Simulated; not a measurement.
## A failed many-body run on SnS2 (P6_3mc)

A first try at the G0W0 gap of SnS2 (P6_3mc), what the program said, and an input that works.

Method: G0W0 on LDA, plane waves, PAW.

### Step 1. The starting structure

The structure is hexagonal, space group P6_3mc (No. 186). Conventional cell: a = 3.633 Å, b = 3.633 Å, c = 11.430 Å, α = 90.00°, β = 90.00°, γ = 120.00°. Sn has 6 S at 2.56 Å nearest. Nearest to S lie 3 Sn at 2.56 Å. Nearest to S lie 3 Sn at 2.56 Å. Farther neighbours and most contacts between anions are not listed.

The structure was relaxed with LDA. This is not the form that SnS2 usually takes at ambient conditions. The runs that relaxed it are not among those shown. The default PAW set here is soft_2. Its files were made with PBE.

### Step 2. First try

Input file input.yaml:

```yaml
crystal:
  lattice:
    - [3.6329522606, 0.0, 0.0]
    - [-1.8164761303, 3.1462289484, 0.0]
    - [0.0, 0.0, 11.4301426265]
  atoms:
    - { symbol: Sn, position: [0.3333333333, 0.6666666667, 0.6251043813] }
    - { symbol: Sn, position: [0.6666666667, 0.3333333333, 0.1251043813] }
    - { symbol: S, position: [0.6666666667, 0.3333333333, 0.7532372228] }
    - { symbol: S, position: [0.3333333333, 0.6666666667, 0.2532372228] }
    - { symbol: S, position: [0.0, 0.0, -0.0033396041] }
    - { symbol: S, position: [0.0, 0.0, 0.4966603959] }
kpoints:
  mp_grid: { grid: [6, 6, 2] }
hamiltonian:
  xc: lda
scf:
  occupations: { method: fixed }
gw:
  n_empty_bands: 4
  ecut_chi: 40
  qp_bands: [v2, c2]
  qp_kpoints: band_edges
  screening: { model: contour_deformation }
```

Run with:

```sh
$ dft run input.yaml --threads 3 --pin off --max-ram 92160MiB --backend cuda --events-out ev --progress --plain --runs-dir out --devices 1 --max-vram 13GiB
```

Numbers of over 12 decimals in the logs are rounded to 6 here.

Output:

```text
GPUs: using 1 of 1 available (devices: 1).
Engine: dft, x86_64-unknown-linux-gnu
Pseudopotentials: kind: paw
Pseudopotential: Sn, paw, valence charge 14, recommended cutoff 420 eV (normal), Sn.paw
Pseudopotential: S, paw, valence charge 6, recommended cutoff 420 eV (normal), S.paw
Functional definition: SPW92
  exchange = slater_x
  correlation = pw_c
device memory: the entry about to start is reckoned to put 1.1 GiB on a device that reports 69.4 GiB free (of which the cap on the GPU budget leaves the run 13.0 GiB)
GPU FFT provider: cuFFT
GPU libraries: cuBLAS 13.8.2, cuFFT 12.4.0, cuSOLVER 12.3.4
Crystal: 6 atoms, lattice volume = 130.648 Å³
Basis set: ecut = 420 eV, 2499 PW (Γ)
Bands: 32, of which v1, the nominal top of the filled ones, is band 26 counted from 1 (25 counted from 0)
Symmetry: 12 space group operations
Space group: P63mc (ITA 186), of the structure as read, at distance tolerance 5.1e-5 Å
k-points: 14 of 72
Non-local potential: Sn, projectors of the file, l = 0: 2, l = 1: 2, l = 2: 2, l = 3: 2
Non-local potential: S, projectors of the file, l = 0: 2, l = 1: 2, l = 2: 2
PAW form: soft (Blöchl's): semilocal exchange-correlation on the pseudo side does not see the compensation charge
PAW frozen core: Sn, regenerated for the run's functional, and the local potential with it (the file was generated under x = pbe(κ = 0.804, μ = 0.219515), c = pbe(β = 0.066725))
PAW frozen core: S, regenerated for the run's functional, and the local potential with it (the file was generated under x = pbe(κ = 0.804, μ = 0.219515), c = pbe(β = 0.066725))
PAW one-centre angular grid: Sn, 590 points (default); XC on 64 Gauss nodes
PAW one-centre angular grid: S, 110 points (default); XC on 64 Gauss nodes
Initial density: superposition of atomic densities (neutral atoms: chi_scale 0, normalization atom), corrected by the library's trained network
Initial wavefunctions: pseudopotential atomic-orbital guess
GPU buffer pool allocated for 50000 grid points (all kernels)
GPU transforms: local potential and band sums: pruned to the plane-wave sphere, on 25×25×80
Functional: x = slater, c = lda
SCF iter   1: F=—  HF=-15239.608935 eV  |F-HF|=—  |Δ(HF+E_count)|=         —  Δρ=7.91e-3  dr2=8.35e-2  ethr=1.77e-3  ⟨swp⟩=4.1  Hψ=1650  notcnv=0  defer=56
preconditioner: auto → Resta (q_TF=auto, 2.340 Å⁻¹)  ε∞=3.3  [insulator: Δε(μ)=0.792 eV  Ē_g=15.468 eV  n_scr=38 (ndim 8)  ℏωp=23.4 eV  f_vac=0.017  ε∞_Penn≈3.3]
SCF iter   2: F=—  HF=-15239.586872 eV  |F-HF|=—  |Δ(HF+E_count)|=   2.21e-2  Δρ=3.50e-3  dr2=1.08e-2  ethr=1.61e-4  ⟨swp⟩=2.4  Hψ=678  notcnv=0  defer=56
SCF iter   3: F=—  HF=-15239.583695 eV  |F-HF|=—  |Δ(HF+E_count)|=   3.18e-3  Δρ=7.28e-4  dr2=5.38e-4  ethr=2.08e-5  ⟨swp⟩=2.0  Hψ=812  notcnv=0  defer=56
SCF iter   4: F=—  HF=-15239.583586 eV  |F-HF|=—  |Δ(HF+E_count)|=   1.09e-4  Δρ=1.82e-4  dr2=4.24e-5  ethr=1.04e-6  ⟨swp⟩=2.9  Hψ=847  notcnv=0  defer=56
SCF iter   5: F=—  HF=-15239.583579 eV  |F-HF|=—  |Δ(HF+E_count)|=   6.34e-6  Δρ=3.92e-5  dr2=2.49e-6  ethr=8.15e-8  ⟨swp⟩=2.4  Hψ=807  notcnv=0  defer=43
SCF iter   6: F=—  HF=-15239.583580 eV  |F-HF|=—  |Δ(HF+E_count)|=   6.88e-7  Δρ=1.10e-5  dr2=1.99e-7  ethr=4.78e-9  ⟨swp⟩=2.5  Hψ=808  notcnv=0  defer=43
SCF iter   7: F=-15239.583580 eV  HF=-15239.583580 eV  |F-HF|=3.87e-8  |Δ(HF+E_count)|=   9.81e-9  Δρ=4.50e-6  dr2=5.24e-8  ethr=1.92e-10  ⟨swp⟩=9.4  Hψ=1724  notcnv=0
SCF 1 converged in 7 iterations: F = -15239.583580 eV  dr2 = 5.24e-8
[...]
device memory: the entry about to start is reckoned to put 1.2 GiB (of the 1.3 GiB reckoned in all, the device holds 0.1 GiB already) on a device that reports 68.2 GiB free (of which the cap on the GPU budget leaves the run 12.9 GiB)
NSCF: frozen V_eff on 14 k-points, pencils in batches of 32, up to order 128
[...]
gw.qp_kpoints: band_edges: 11 of 14 stored k-points solved, in 1 pass; an edge of the gap read off the rows below is read off those points alone
    valence top: of the k-points left out ik 11 came nearest to being solved in a further pass, in band 25 (counted from 1, as in the quasiparticle table): it holds the edge there only if its correction is more favourable than any solved in that band by at least 0.514 eV; those differ by 0.202 eV
    conduction bottom: of the k-points left out ik 10 came nearest to being solved in a further pass, in band 27 (counted from 1, as in the quasiparticle table): it holds the edge there only if its correction is more favourable than any solved in that band by at least 1.033 eV; those differ by 0.314 eV
  `?` marks the rows in doubt; gw_qp.tsv's column doubts and the gw_qp event give each row's grounds
    ik  band        ε_KS         Σx   Σc(E_QP)       V_xc       Z   E_QP_lin       E_QP  E_QP is
     0    25      6.6213   -18.3970     2.8463   -16.2759  0.7298     7.3317     7.3465  root
     0    26      6.9785   -18.5136     3.0733   -16.1024  0.7298     7.6280     7.6405  root
     0    27      8.5697   -12.0572    -1.8138   -16.2544  0.7977    11.0847    10.9531  root ?
     0    28      9.9365   -12.1754    -2.0480   -16.7802  0.7678    12.5426    12.4934  root
     1    25      6.5408   -18.3576     2.8701   -16.1973  0.7273     7.2359     7.2506  root
     1    26      6.5408   -18.3576     2.8701   -16.1973  0.7273     7.2359     7.2506  root
     1    27      9.4229   -12.5015    -1.8470   -16.7211  0.7812    11.9359    11.7956  root ?
     1    28      9.4229   -12.5015    -1.8470   -16.7211  0.7812    11.9359    11.7956  root ?
     2    25      6.7610   -18.3870     2.8386   -16.2762  0.7330     7.4747     7.4888  root
     2    26      6.9382   -18.4089     3.0400   -16.0191  0.7285     7.5762     7.5883  root
     2    27      9.4693   -11.6711    -2.0794   -16.1189  0.7718    12.0079    11.8377  root ?
     2    28      9.6820   -11.9165    -2.0781   -16.4219  0.7647    12.2278    12.1093  root ?
     3    25      6.6178   -18.2930     2.8777   -16.1156  0.7285     7.3043     7.3181  root
     3    26      6.6178   -18.2930     2.8777   -16.1156  0.7285     7.3043     7.3181  root
     3    27      9.5848   -11.7456    -2.0830   -16.2200  0.7682    12.1253    11.9761  root ?
     3    28      9.5848   -11.7456    -2.0830   -16.2200  0.7682    12.1253    11.9761  root ?
     4    25      6.6376   -18.1429     3.0346   -15.7244  0.7218     7.2418     7.2538  root
     4    26      6.6610   -18.3773     2.8706   -16.1956  0.7298     7.3369     7.3501  root
     4    27      8.3654   -10.8665    -1.8604   -14.8804  0.7824    10.6597    10.5189  root ?
     4    28      8.8664   -10.6375    -2.0699   -14.9181  0.7796    11.2544    11.0770  root ?
     5    25      6.4455   -18.2099     2.9265   -15.9339  0.7225     7.0830     7.0959  root
     5    26      6.4455   -18.2099     2.9265   -15.9339  0.7225     7.0830     7.0959  root
     5    27      8.6753   -10.9459    -1.9604   -15.0872  0.7787    11.0167    10.8562  root ?
     5    28      8.6753   -10.9459    -1.9604   -15.0872  0.7787    11.0167    10.8562  root ?
     6    25      6.5033   -18.2342     3.0787   -15.7395  0.7177     7.0758     7.0873  root
[...]
6    27      7.8252   -10.5812    -1.7553   -14.4144  0.7846    10.0047     9.9032  root ?
     6    28      8.3435   -10.7288    -1.9543   -14.8108  0.7820    10.6349    10.4711  root ?
[...]
7    27      8.2847   -11.2114    -1.7712   -15.0600  0.7782    10.4904    10.3621  root ?
     7    28      8.2847   -11.2114    -1.7712   -15.0600  0.7782    10.4904    10.3621  root ?
[...]
8    27      9.2725   -11.7192    -2.0511   -16.0433  0.7664    11.7105    11.5455  root ?
     8    28      9.6967   -11.8531    -2.1759   -16.4198  0.7519    12.1733    12.0875  root
     9    25      6.6767   -18.3068     3.0081   -15.9310  0.7239     7.2969     7.3091  root
     9    26      6.6767   -18.3068     3.0081   -15.9310  0.7239     7.2969     7.3091  root
     9    27      9.4937   -11.8177    -2.1316   -16.2694  0.7589    11.9523    11.8138  root ?
     9    28      9.4937   -11.8177    -2.1316   -16.2694  0.7589    11.9523    11.8138  root ?
    12    25      5.7740   -17.4591     3.1728   -14.8118  0.6879     6.2866     6.2995  root
    12    26      6.5831   -18.2943     3.0315   -15.8838  0.7212     7.1920     7.2041  root
    12    27      9.3950   -11.6289    -2.1485   -16.0236  0.7572    11.7817    11.6412  root ?
    12    28      9.3950   -11.6289    -2.1485   -16.0236  0.7572    11.7817    11.6412  root ?
[key lines of the parts left out:]
SCF converged after 7 iterations
Free energy (F): -15239.583580 eV
Fermi energy:    6.978467 eV
```

Elapsed: 9.5 s, on 1 × NVIDIA H100 80GB HBM3 (shared by 6 runs) with 3 threads of AMD EPYC 7R13 (Zen 3), shared host; peak memory 1 GiB; 6.8 s of CPU time.

The column dr2 measures how far the density is from self-consistency, as an energy; F and HF (Harris–Foulkes) agree once it is small.

**Diagnosis.**

The run ended normally, though the input holds a fault or crude settings.

The fault: four empty bands in G0W0. The sums over empty states are cut off almost at the gap, so screening and correlation are far from complete.

It printed a gap of 2.26 eV, which is an artefact of the settings.

### Step 3. A better input

G0W0 replaces the xc potential by the self-energy, built once from these orbitals. Only a window of levels is corrected, while the sums run over the empty bands that the input names.

input.yaml: that of step 2 with these lines changed.

```diff
@@ -19,4 +19,4 @@
 gw:
-  n_empty_bands: 4
-  ecut_chi: 40
+  n_empty_bands: 389
+  ecut_chi: 120
   qp_bands: [v2, c2]
```

Output:

```text
GPUs: using 1 of 1 available (devices: 1).
[...]
GPU FFT provider: cuFFT
GPU libraries: cuBLAS 13.8.2, cuFFT 12.4.0, cuSOLVER 12.3.4
Crystal: 6 atoms, lattice volume = 130.648 Å³
Basis set: ecut = 420 eV, 2499 PW (Γ)
Bands: 32, of which v1, the nominal top of the filled ones, is band 26 counted from 1 (25 counted from 0)
[... 1 set-up line as in the run before ...]
[...]
k-points: 14 of 72
[...]
GPU buffer pool allocated for 50000 grid points (all kernels)
[...]
SCF iter   1: F=—  HF=-15239.608935 eV  |F-HF|=—  |Δ(HF+E_count)|=         —  Δρ=7.91e-3  dr2=8.35e-2  ethr=1.77e-3  ⟨swp⟩=4.1  Hψ=1650  notcnv=0  defer=56
[...]
SCF iter   7: F=-15239.583580 eV  HF=-15239.583580 eV  |F-HF|=3.87e-8  |Δ(HF+E_count)|=   9.81e-9  Δρ=4.50e-6  dr2=5.24e-8  ethr=1.92e-10  ⟨swp⟩=9.4  Hψ=1724  notcnv=0
SCF 1 converged in 7 iterations: F = -15239.583580 eV  dr2 = 5.24e-8
[...]
0    25      6.6213   -18.3970     1.7990   -16.2759  0.7355     6.2971     6.2993  root
     0    26      6.9785   -18.5136     2.0268   -16.1024  0.7355     6.5912     6.5941  root
     0    27      8.5697   -12.0572    -3.6102   -16.2544  0.7782     9.1609     9.1567  root
     0    28      9.9365   -12.1754    -4.0071   -16.7802  0.7564    10.5420    10.5342  root
     1    25      6.5408   -18.3576     1.8364   -16.1973  0.7344     6.2147     6.2169  root
     1    26      6.5408   -18.3576     1.8364   -16.1973  0.7344     6.2147     6.2169  root
     1    27      9.4229   -12.5015    -3.6636   -16.7211  0.7649     9.9844     9.9790  root
     1    28      9.4229   -12.5015    -3.6636   -16.7211  0.7649     9.9844     9.9790  root
[...]
12    25      5.7740   -17.4591     2.2734   -14.8118  0.7159     5.3953     5.4001  root
    12    26      6.5831   -18.2943     2.0288   -15.8838  0.7317     6.1983     6.2015  root
    12    27      9.3950   -11.6289    -3.8381   -16.0236  0.7489     9.9585     9.9516  root
    12    28      9.3950   -11.6289    -3.8381   -16.0236  0.7489     9.9585     9.9516  root
[key lines of the parts left out:]
SCF converged after 7 iterations
Free energy (F): -15239.583580 eV
Fermi energy:    6.978467 eV
```

Elapsed: 26 s, on 1 × NVIDIA H100 80GB HBM3 (shared by 6 runs) with 3 threads; peak memory 1.7 GiB; 31 s of CPU time.

This step gave:

```
bands summed                                 : 415
RPA ε∞ on this mesh (eigenvalues)            : 7.867, 9.537, 9.537
plane waves in the screening matrix          : 411
q-points in the mesh                         : 72
G0W0 gap on the mesh                         : 1.721 eV
k of the valence top                         : 0, 0, 0
k of the conduction bottom                   : 0, -0.5, 0
starting gap on the mesh                     : 0.8468 eV
Z at the valence top                         : 0.7355
Z at the conduction bottom                   : 0.7734
least direct G0W0 gap on the computed points : 2.086 eV
```

The gap on the mesh goes from 0.85 eV to 1.72 eV, a correction of +0.87 eV. Between the two edge states, bare exchange in place of the xc potential would open the gap by 6.24 eV, and correlation takes back 5.37 eV.

### Step 4. Outcome

| Quantity | Value |
| --- | --- |
| first try | converged after 9.5 s |
| better run | G0W0 gap on the mesh 1.72 eV (6×6×2 mesh, 389 empty bands, screening to 120 eV) |

In words: The second run differs in: empty bands and screening cutoff (eV). Bands and cutoff are finite, so the gap is not at the basis limit. The miss can reach some tenths of an eV and take either sign; the mesh is an error of its own. The 6×6×2 mesh is coarse for this cell (its supercell is 22 Å along the shortest edge). The RPA ε∞ on it, from the LDA start, is 7.87 and 9.54; such meshes misread the long-range screening, most where the gap is narrow. The many-body steps are scalar-relativistic: spin-orbit coupling is not in them.

[Paths, hosts, dates, memory and timing lines, banners, echoed tables and standing remarks are left out of the program output.]

[Logs are printed without paths, hosts, clocks, repeated set-up lines and the standing remarks that a program may print on its own settings, such as how far it seeks lower states.]

[Runs of the session that timed out or met a known fault of the program may be left out.]

[Cells called generated may have been cut or substituted from an entry of the Crystallography Open Database or the Materials Project.]

[Hosts, paths, dates, database ids (printed as entryN), source tags and the programs' standing remarks are cut or masked in the printed files.]
